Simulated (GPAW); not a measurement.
# N K ELNES/XANES of BN (P6_3mc) from DFT, part 3 of 4

How does the N K edge of BN (P6_3mc) move when the bonds are compressed or stretched?

GPAW 26.7.0; X-ray absorption from dipole matrix elements to empty bands, plane-wave PAW LDA.

So far. Step 4 (Spectrum with FCH, N atom 1): The hole costs E(hole) − E(ground) = 390.71 eV, and the lowest empty level of the hole cell on the spectrum's mesh lies at 15.15 eV, which puts the zero at 405.86 eV. One term is added: -7.76 eV, since the hole is spin-paired here and a spin-polarised one costs that much less in the free atom (computed apart). The photon energy is then 398.10 eV.

The database entry behind the starting cell has ideal inner coordinates that were not refined, so it need not match the best structure at ambient conditions.

### Step 7. Supercell without a hole, the energy reference

Level of this step: plane-wave PAW DFT, LDA, self-consistent field (GPAW).

The cell changes for the next run, so it gets a reference energy of its own.

The cell differs from the one that the last finished run ended in (a 4.805 → 4.856 Å, b 4.805 → 4.856 Å, c 4.968 → 5.021 Å).

scf.py

```python
import numpy as np
from ase import Atoms
from ase.parallel import parprint, paropen
from gpaw import GPAW, PW, FermiDirac, Mixer, MixerDif, setup_paths
from gpaw.test import gen
setup_paths.insert(0, '.')
gen('N', name='nch1s', xcname='LDA', corehole=(1, 0, 0), write_xml=True)
from gpaw.mpi import world
world.barrier()

atoms = Atoms('N8B8',
    cell=[[-1.25519104, -2.17405466, -4.15658296],
     [1.25519104, 2.17405466, -4.15658296],
     [5.02076417, 0, 0]],
    scaled_positions=[[0.22916667, 0.89583333, 0.83333333],
     [0.72916667, 0.39583333, 0.83333333],
     [0.22916667, 0.89583333, 0.33333333],
     [0.72916667, 0.39583333, 0.33333333],
     [0.64583333, 0.97916667, 0.16666667],
     [0.14583333, 0.47916667, 0.16666667],
     [0.64583333, 0.97916667, 0.66666667],
     [0.14583333, 0.47916667, 0.66666667],
     [0.41666667, 0.08333333, 0.83333333],
     [0.91666667, 0.58333333, 0.83333333],
     [0.41666667, 0.08333333, 0.33333333],
     [0.91666667, 0.58333333, 0.33333333],
     [0.83333333, 0.16666667, 0.16666667],
     [0.33333333, 0.66666667, 0.16666667],
     [0.83333333, 0.16666667, 0.66666667],
     [0.33333333, 0.66666667, 0.66666667]],
    pbc=True)
atoms.calc = calc = GPAW(legacy_gpaw=True, mode=PW(500, force_complex_dtype=True), xc='LDA', setups={0: 'nch1s'},
    kpts={'size': (5, 5, 5), 'gamma': True}, occupations=FermiDirac(0.02),
    charge=0, mixer=Mixer(0.1, 5, 50), maxiter=150,
    convergence={'density': 0.0001, 'eigenstates': 1e-6}, txt='scf.txt')
energy = atoms.get_potential_energy() + calc.get_reference_energy()
ef = calc.get_fermi_level()
out = dict(energy=energy, fermi=ef, forces=atoms.get_forces().tolist())
parprint(f'all-electron energy {energy:.4f} eV, Fermi level {ef:.4f} eV')
ev = np.array([[calc.get_eigenvalues(k, s) for k in range(len(calc.get_ibz_k_points()))] for s in range(calc.get_number_of_spins())])
out['homo'], out['lumo'], out['counts'] = ev[ev < ef].max(), ev[ev > ef].min(), sorted(set((ev < ef).sum((0, 2)).tolist()))
out['filled'] = (ev[:, 0] < ef).sum(1).tolist()
import json
with paropen('out.json', 'w') as f:
    json.dump(out, f)
```

Started as:

```bash
$ OMP_NUM_THREADS=1 mpirun -n 4 gpaw python scf.py
```

Numbers of over 12 decimals in the logs are rounded to 6 here.

Log:

```text
Input parameters:
  convergence: {density: 0.0001,
                eigenstates: 1e-06}
  kpts: {gamma: True,
         size: (5, 5, 5)}
  maxiter: 150
  mixer: {backend: pulay,
          beta: 0.1,
          method: separate,
          nmaxold: 5,
          weight: 50}
  mode: {ecut: 500.0,
         force_complex_dtype: True,
         name: pw}
  occupations: {fixmagmom: False,
                name: fermi-dirac,
[...]
2s(2) :    -0.676924     1.071713
*s    :     0.323076
2p(3) :    -0.265967     0.952074
*p    :     0.734033
*d    :     0.000000
--------------------------------

Diagonalizing with gridspacing h=0.050

state   all-electron     PAW
-------------------------------
2s:      -0.676924    -0.677975
2p:      -0.265967    -0.268121
*d:                    0.048644
*f:                    0.076426
-------------------------------
all-electron energy -17218.2663 eV, Fermi level 12.2212 eV
[key lines of the parts left out:]
Converged after 12 iterations.
Dipole moment: (-0.789964, -1.368203, -9.701610) |e|*Ang
Free energy:   -150.356480
Fermi level: 12.22120
```

Run time: 55 s. Hardware: 4 MPI ranks of Arm Neoverse V1, shared host; peak memory 0.29 GiB.

Reference energy: -17218.266 eV with the cores included.

### Step 8. Spectrum with FCH, N atom 1

Shorter bonds are expected to push antibonding states and scattering resonances up, and longer ones down; the cell is scaled to test that.

Changed against the first core-hole run: volume scale from 1 to 0.97.

xas.py

```python
import numpy as np
from ase import Atoms
from ase.parallel import parprint, paropen
from gpaw import GPAW, PW, FermiDirac, Mixer, MixerDif, setup_paths
from gpaw.test import gen
setup_paths.insert(0, '.')
gen('N', name='fch1s', xcname='LDA', corehole=(1, 0, 1), write_xml=True)
from gpaw.mpi import world
world.barrier()

atoms = Atoms('N8B8',
    cell=[[-1.25519104, -2.17405466, -4.15658296],
     [1.25519104, 2.17405466, -4.15658296],
     [5.02076417, 0, 0]],
    scaled_positions=[[0.22916667, 0.89583333, 0.83333333],
     [0.72916667, 0.39583333, 0.83333333],
     [0.22916667, 0.89583333, 0.33333333],
     [0.72916667, 0.39583333, 0.33333333],
     [0.64583333, 0.97916667, 0.16666667],
     [0.14583333, 0.47916667, 0.16666667],
     [0.64583333, 0.97916667, 0.66666667],
     [0.14583333, 0.47916667, 0.66666667],
     [0.41666667, 0.08333333, 0.83333333],
     [0.91666667, 0.58333333, 0.83333333],
     [0.41666667, 0.08333333, 0.33333333],
     [0.91666667, 0.58333333, 0.33333333],
     [0.83333333, 0.16666667, 0.16666667],
     [0.33333333, 0.66666667, 0.16666667],
     [0.83333333, 0.16666667, 0.66666667],
     [0.33333333, 0.66666667, 0.66666667]],
    pbc=True)
atoms.calc = calc = GPAW(legacy_gpaw=True, mode=PW(500, force_complex_dtype=True), xc='LDA', setups={0: 'fch1s'},
    kpts={'size': (5, 5, 5), 'gamma': True}, occupations=FermiDirac(0.02),
    charge=0, mixer=Mixer(0.1, 5, 50), maxiter=150,
    convergence={'density': 0.0001, 'eigenstates': 1e-6}, txt='scf.txt')
energy = atoms.get_potential_energy() + calc.get_reference_energy()
ef = calc.get_fermi_level()
out = dict(energy=energy, fermi=ef, forces=atoms.get_forces().tolist())
parprint(f'all-electron energy {energy:.4f} eV, Fermi level {ef:.4f} eV')
ev = np.array([[calc.get_eigenvalues(k, s) for k in range(len(calc.get_ibz_k_points()))] for s in range(calc.get_number_of_spins())])
out['homo'], out['lumo'], out['counts'] = ev[ev < ef].max(), ev[ev > ef].min(), sorted(set((ev < ef).sum((0, 2)).tolist()))
out['filled'] = (ev[:, 0] < ef).sum(1).tolist()

from ase.units import Ha
from gpaw.xas import dipole_matrix_elements
nb = int(calc.get_number_of_electrons() / 2) + 57
top, nb = nb, nb + 8 + nb // 12
nscf = calc.fixed_density(kpts={'size': (6, 6, 6), 'gamma': True}, nbands=nb,
    convergence={'bands': top, 'eigenstates': 5e-3}, maxiter=60, txt='nscf.txt')
cell = atoms.cell.array
ops = [cell.T @ U.T @ np.linalg.inv(cell.T) for U in nscf.wfs.kd.symmetry.op_scc]
filled = [32]  # bands filled in the ground state, by spin
E = np.arange(-6, 34, 0.1)
fwhm = np.interp(E, [4, 25], [0.9, 3.5])
Y, X, zero, highest = 0, 0, 1e9, 1e9
for spin in range(nscf.get_number_of_spins()):
    wfs = nscf.wfs
    mine = wfs.bd.get_slice()  # this rank's bands
    A = dipole_matrix_elements(wfs.setups[0])
    eps = np.zeros((wfs.kd.nibzkpts, nb))
    d = np.zeros((3, A.shape[1], wfs.kd.nibzkpts, nb), complex)
    for kpt in wfs.kpt_u:
        if kpt.s == spin and 0 in kpt.P_ani:
            eps[kpt.k, mine] = kpt.eps_n * Ha
            d[:, :, kpt.k, mine] = (kpt.weight * wfs.nspins / 2) ** 0.5 * np.inner(A, kpt.P_ani[0])
    world.sum(eps)
    world.sum(d)
    T = np.einsum('amkn,bmkn->abkn', d, d.conj()).real
    T = sum(np.einsum('ai,ijkn,bj->abkn', R, T, R) for R in ops) / len(ops)
    empty = np.ones_like(eps, bool) & (np.arange(nb) >= filled[spin])
    zero, highest = min(zero, eps[empty].min()), min(highest, eps[:, top - 1].min())
    lines = [(eps, T, empty)] if spin == 0 else lines + [(eps, T, empty)]
for eps, T, empty in lines:
    f = np.einsum('aakn->akn', T).reshape(3, -1)
    x = eps.ravel() - zero
    w = np.interp(x, E, fwhm) / 2.35482
    g = np.exp(-0.5 * ((E[:, None] - x) / w) ** 2) / (w * (2 * np.pi) ** 0.5)
    Y = Y + (f * empty.ravel()) @ g.T
    X = X + (f * ~empty.ravel()) @ g.T
out.update(E=E.round(2).tolist(), xas=Y.tolist(), xes=X.tolist(), zero=zero, valid=highest - zero, nk=len(eps), nb=nb)
for i in range(0, len(E), 10):
    parprint(f'{E[i]:7.2f}', *(f'{v:10.3e}' for v in Y[:, i]))
import json
with paropen('out.json', 'w') as f:
    json.dump(out, f)
```

Started as:

```bash
$ OMP_NUM_THREADS=1 mpirun -n 4 gpaw python xas.py
```

Log:

```text
Input parameters:
  convergence: {density: 0.0001,
                eigenstates: 1e-06}
  kpts: {gamma: True,
         size: (5, 5, 5)}
  maxiter: 150
  mixer: {backend: pulay,
          beta: 0.1,
          method: separate,
          nmaxold: 5,
          weight: 50}
  mode: {ecut: 500.0,
         force_complex_dtype: True,
         name: pw}
  occupations: {fixmagmom: False,
                name: fermi-dirac,
[...]
*p    :     0.074148
*d    :     0.000000
--------------------------------

Diagonalizing with gridspacing h=0.050

state   all-electron     PAW
-------------------------------
2s:      -1.332146    -1.333594
2p:      -0.925852    -0.929974
*d:                   -0.063788
*f:                   -0.013854
-------------------------------
all-electron energy -16828.0370 eV, Fermi level 12.0533 eV
[...]
32.00  3.932e-05  3.933e-05  2.887e-05
  33.00  5.232e-05  5.200e-05  3.665e-05
[key lines of the parts left out:]
Converged after 19 iterations.
Dipole moment: (-0.470708, -1.166389, -9.724480) |e|*Ang
Free energy:   -176.867441
Fermi level: 12.05332
```

It took 3.3 min on 4 MPI ranks; peak memory 0.52 GiB.

| E (eV) | first run | this run |
| --- | --- | --- |
| -2.0 | 0.00 | 0.00 |
| -1.0 | 0.00 | 0.00 |
| 0.0 | 0.03 | 0.02 |
| 1.0 | 0.43 | 0.32 |
| 2.0 | 1.18 | 1.03 |
| 3.0 | 1.72 | 1.57 |
| 4.0 | 1.87 | 1.69 |
| 5.0 | 2.46 | 2.13 |
| 6.0 | 2.12 | 2.19 |
| 7.0 | 1.82 | 1.87 |
| 8.0 | 1.55 | 1.60 |
| 9.0 | 1.62 | 1.63 |
| 10.0 | 1.36 | 1.55 |
| 11.0 | 0.80 | 1.09 |
| 12.0 | 0.35 | 0.55 |
| 13.0 | 0.27 | 0.29 |
| 14.0 | 0.46 | 0.38 |
| 15.0 | 0.56 | 0.55 |
| 16.0 | 0.41 | 0.49 |
| 17.0 | 0.24 | 0.30 |
| 18.0 | 0.23 | 0.21 |
| 19.0 | 0.31 | 0.27 |
| 20.0 | 0.36 | 0.35 |
| 21.0 | 0.35 | 0.36 |

The scaled spectrum changes by 11 % r.m.s. The highest intensity below 16 eV goes from 5.2 eV (2.52) to 5.5 eV (2.39).

The photon energy of the zero moves by -0.05 eV.

### Step 9. Supercell without a hole, the energy reference

The cell changes for the next run, so it gets a reference energy of its own.

The cell differs from the one that the last finished run ended in (a 4.856 → 4.954 Å, b 4.856 → 4.954 Å, c 5.021 → 5.122 Å).

Changes to scf.py since step 7:

```diff
@@ -11,5 +11,5 @@
 atoms = Atoms('N8B8',
-    cell=[[-1.25519104, -2.17405466, -4.15658296],
-     [1.25519104, 2.17405466, -4.15658296],
-     [5.02076417, 0, 0]],
+    cell=[[-1.28055527, -2.21798679, -4.24057696],
+     [1.28055527, 2.21798679, -4.24057696],
+     [5.12222109, 0, 0]],
     scaled_positions=[[0.22916667, 0.89583333, 0.83333333],
```

Started as:

```bash
$ OMP_NUM_THREADS=1 mpirun -n 4 gpaw python scf.py
```

Log:

```text
Input parameters:
  convergence: {density: 0.0001,
                eigenstates: 1e-06}
  kpts: {gamma: True,
         size: (5, 5, 5)}
  maxiter: 150
  mixer: {backend: pulay,
          beta: 0.1,
          method: separate,
          nmaxold: 5,
          weight: 50}
  mode: {ecut: 500.0,
         force_complex_dtype: True,
         name: pw}
  occupations: {fixmagmom: False,
                name: fermi-dirac,
[...]
2s(2) :    -0.676924     1.071713
*s    :     0.323076
2p(3) :    -0.265967     0.952074
*p    :     0.734033
*d    :     0.000000
--------------------------------

Diagonalizing with gridspacing h=0.050

state   all-electron     PAW
-------------------------------
2s:      -0.676924    -0.677975
2p:      -0.265967    -0.268121
*d:                    0.048644
*f:                    0.076426
-------------------------------
all-electron energy -17218.0778 eV, Fermi level 11.3847 eV
[key lines of the parts left out:]
Converged after 14 iterations.
Dipole moment: (-0.829388, -1.436570, -10.030538) |e|*Ang
Free energy:   -150.168011
Fermi level: 11.38471
```

It took 62 s on 4 MPI ranks; peak memory 0.29 GiB.

Reference energy: -17218.078 eV with the cores included.

### Step 10. Spectrum with FCH, N atom 1

Shorter bonds are expected to push antibonding states and scattering resonances up, and longer ones down; the cell is scaled to test that.

Changed against the first core-hole run: volume scale from 1 to 1.03.

Changes to xas.py since step 8:

```diff
@@ -11,5 +11,5 @@
 atoms = Atoms('N8B8',
-    cell=[[-1.25519104, -2.17405466, -4.15658296],
-     [1.25519104, 2.17405466, -4.15658296],
-     [5.02076417, 0, 0]],
+    cell=[[-1.28055527, -2.21798679, -4.24057696],
+     [1.28055527, 2.21798679, -4.24057696],
+     [5.12222109, 0, 0]],
     scaled_positions=[[0.22916667, 0.89583333, 0.83333333],
@@ -45,3 +45,3 @@
 from gpaw.xas import dipole_matrix_elements
-nb = int(calc.get_number_of_electrons() / 2) + 57
+nb = int(calc.get_number_of_electrons() / 2) + 60
 top, nb = nb, nb + 8 + nb // 12
```

Started as:

```bash
$ OMP_NUM_THREADS=1 mpirun -n 4 gpaw python xas.py
```

Log:

```text
Input parameters:
  convergence: {density: 0.0001,
                eigenstates: 1e-06}
  kpts: {gamma: True,
         size: (5, 5, 5)}
  maxiter: 150
  mixer: {backend: pulay,
          beta: 0.1,
          method: separate,
          nmaxold: 5,
          weight: 50}
  mode: {ecut: 500.0,
         force_complex_dtype: True,
         name: pw}
  occupations: {fixmagmom: False,
                name: fermi-dirac,
[...]
*p    :     0.074148
*d    :     0.000000
--------------------------------

Diagonalizing with gridspacing h=0.050

state   all-electron     PAW
-------------------------------
2s:      -1.332146    -1.333594
2p:      -0.925852    -0.929974
*d:                   -0.063788
*f:                   -0.013854
-------------------------------
all-electron energy -16826.9169 eV, Fermi level 11.0049 eV
[...]
32.00  7.244e-05  7.247e-05  5.120e-05
  33.00  8.202e-05  8.273e-05  6.141e-05
[key lines of the parts left out:]
Converged after 15 iterations.
Dipole moment: (-0.530017, -1.249678, -10.034460) |e|*Ang
Free energy:   -175.747339
Fermi level: 11.00491
```

It took 3.2 min on 4 MPI ranks; peak memory 0.54 GiB; 13 min of CPU time.

| E (eV) | first run | this run |
| --- | --- | --- |
| -2.0 | 0.00 | 0.00 |
| -1.0 | 0.00 | 0.00 |
| 0.0 | 0.03 | 0.04 |
| 1.0 | 0.43 | 0.55 |
| 2.0 | 1.18 | 1.32 |
| 3.0 | 1.72 | 1.84 |
| 4.0 | 1.87 | 2.12 |
| 5.0 | 2.46 | 2.65 |
| 6.0 | 2.12 | 2.07 |
| 7.0 | 1.82 | 1.70 |
| 8.0 | 1.55 | 1.53 |
| 9.0 | 1.62 | 1.55 |
| 10.0 | 1.36 | 1.12 |
| 11.0 | 0.80 | 0.55 |
| 12.0 | 0.35 | 0.24 |
| 13.0 | 0.27 | 0.31 |
| 14.0 | 0.46 | 0.54 |
| 15.0 | 0.56 | 0.53 |
| 16.0 | 0.41 | 0.32 |
| 17.0 | 0.24 | 0.21 |
| 18.0 | 0.23 | 0.26 |
| 19.0 | 0.31 | 0.35 |
| 20.0 | 0.36 | 0.36 |
| 21.0 | 0.35 | 0.34 |

Against the first run the r.m.s. difference is 11 %. The highest intensity below 16 eV goes from 5.2 eV (2.52) to 4.9 eV (2.65).

The photon energy of the zero moves by +0.05 eV.

### Step 11. Reference energy of the supercell

The cell changes for the next run, so it gets a reference energy of its own.

The cell differs from the one that the last finished run ended in (a 4.954 → 5.002 Å, b 4.954 → 5.002 Å, c 5.122 → 5.171 Å).

Changes to scf.py since step 9:

```diff
@@ -11,5 +11,5 @@
 atoms = Atoms('N8B8',
-    cell=[[-1.28055527, -2.21798679, -4.24057696],
-     [1.28055527, 2.21798679, -4.24057696],
-     [5.12222109, 0, 0]],
+    cell=[[-1.29286906, -2.2393149, -4.28135424],
+     [1.29286906, 2.2393149, -4.28135424],
+     [5.17147624, 0, 0]],
     scaled_positions=[[0.22916667, 0.89583333, 0.83333333],
```

Started as:

```bash
$ OMP_NUM_THREADS=1 mpirun -n 4 gpaw python scf.py
```

Log:

```text
Input parameters:
  convergence: {density: 0.0001,
                eigenstates: 1e-06}
  kpts: {gamma: True,
         size: (5, 5, 5)}
  maxiter: 150
  mixer: {backend: pulay,
          beta: 0.1,
          method: separate,
          nmaxold: 5,
          weight: 50}
  mode: {ecut: 500.0,
         force_complex_dtype: True,
         name: pw}
  occupations: {fixmagmom: False,
                name: fermi-dirac,
[...]
2s(2) :    -0.676924     1.071713
*s    :     0.323076
2p(3) :    -0.265967     0.952074
*p    :     0.734033
*d    :     0.000000
--------------------------------

Diagonalizing with gridspacing h=0.050

state   all-electron     PAW
-------------------------------
2s:      -0.676924    -0.677975
2p:      -0.265967    -0.268121
*d:                    0.048644
*f:                    0.076426
-------------------------------
all-electron energy -17217.7233 eV, Fermi level 10.9872 eV
[key lines of the parts left out:]
Converged after 13 iterations.
Dipole moment: (-0.848059, -1.468879, -10.189893) |e|*Ang
Free energy:   -149.813466
Fermi level: 10.98719
```

The job ended after 58 s (4 MPI ranks; peak memory 0.29 GiB).

Reference energy: -17217.723 eV with the cores included.

(Continued in part 4 of 4.)

[Banner, clock and machine lines of the logs are left out without a mark of their own.]

[Logs are printed without paths, hosts, clocks, repeated set-up lines and the standing remarks that a program may print on its own settings, such as how far it seeks lower states.]

[Hosts, paths, dates, database ids (printed as entryN), source tags and the programs' standing remarks are cut or masked in the printed files.]

[Lists of maxima count a maximum above −3 eV only where it reaches 4 % of the highest in the window and stands out from its surroundings by 2 % of it (1.5 % where it reaches 55 %); shoulders and weaker maxima are passed over, and of the rest the first, up to two pre-edge ones and the few strongest are named.]
